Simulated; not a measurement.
In doubt: masses and optical values from hybrid runs of this build are listed as unsure (in some of the runs), which bears on the screening that GW takes from such a start.

Consider Bi2C3N6 (R32).

```yaml
crystal:
  lattice:
    - [3.38425, 1.95390, 5.09404]
    - [-3.38425, 1.95390, 5.09404]
    - [0.00000, -3.90779, 5.09404]
  atoms:
    - { symbol: Bi, position: [0.17492, 0.17492, 0.17492] }
    - { symbol: Bi, position: [0.82508, 0.82508, 0.82508] }
    - { symbol: C, position: [0.00000, 0.72460, 0.27540] }
    - { symbol: C, position: [0.72460, 0.27540, 0.00000] }
    - { symbol: C, position: [0.27540, 0.00000, 0.72460] }
    - { symbol: N, position: [0.38835, 0.99202, 0.84259] }
    - { symbol: N, position: [0.99202, 0.84259, 0.38835] }
    - { symbol: N, position: [0.84259, 0.38835, 0.99202] }
    - { symbol: N, position: [0.15741, 0.00798, 0.61165] }
    - { symbol: N, position: [0.61165, 0.15741, 0.00798] }
    - { symbol: N, position: [0.00798, 0.61165, 0.15741] }
```

The cell and positions are those that the Materials Project relaxed with its own functionals (PBE, PBE+U or r2SCAN), kept fixed. Spin-orbit coupling is left out unless a run names it.

Gaps computed with an electronic-structure code without a self-energy: HSE06 2.10 eV, r2SCAN 1.64 eV and PBE0 2.76 eV.

Q: What gap should G0W0 on HSE06 give (4×4×4 mesh, 1017 empty bands, screening to 170 eV, PAW set soft_1 files)?

About 2.74 eV: on its mesh the run moves the gap from 2.23 eV by +0.51 eV. Among the scalar-relativistic levels given, PBE0 is nearest (+0.02 eV). Bands and cutoff are finite, so the gap is not at the basis limit. The miss can reach some tenths of an eV and take either sign; the mesh is an error of its own. Where an edge is built on 6p states of lead, bismuth or thallium, scalar-relativistic gaps usually stand too wide, by a few tenths to over one eV. The many-body steps are scalar-relativistic: spin-orbit coupling is not in them.

Measured cost of this study's runs, whether or not they are used above (Bi2C3N6, 11 atoms, k-mesh 4×4×4), all on 1 × NVIDIA H100 80GB HBM3 (shared by up to 6 runs) with 2 threads of AMD EPYC 7R13 (Zen 3), shared host:

| run | level | cutoff | empty bands | screening cutoff | frequencies | wall time |
| --- | --- | --- | --- | --- | --- | --- |
| SCF and bands | HSE06 | 420 eV | – | – | – | 68 s |
| SCF and bands | r2SCAN | 500 eV | – | – | – | 12 s |
| G0W0 | HSE06 | 420 eV | 1017 | 170 eV | contour deformation | 5.6 min |
| SCF and bands | PBE0 | 420 eV | – | – | – | 75 s |

[Paths, hosts, dates, memory and timing lines, banners, echoed tables and standing remarks are left out of the program output.]

[Logs are printed without paths, hosts, clocks, repeated set-up lines and the standing remarks that a program may print on its own settings, such as how far it seeks lower states.]

[Runs of the session that timed out or met a known fault of the program may be left out.]

[Cells called generated may have been cut or substituted from an entry of the Crystallography Open Database or the Materials Project.]

[Hosts, paths, dates, database ids (printed as entryN), source tags and the programs' standing remarks are cut or masked in the printed files.]
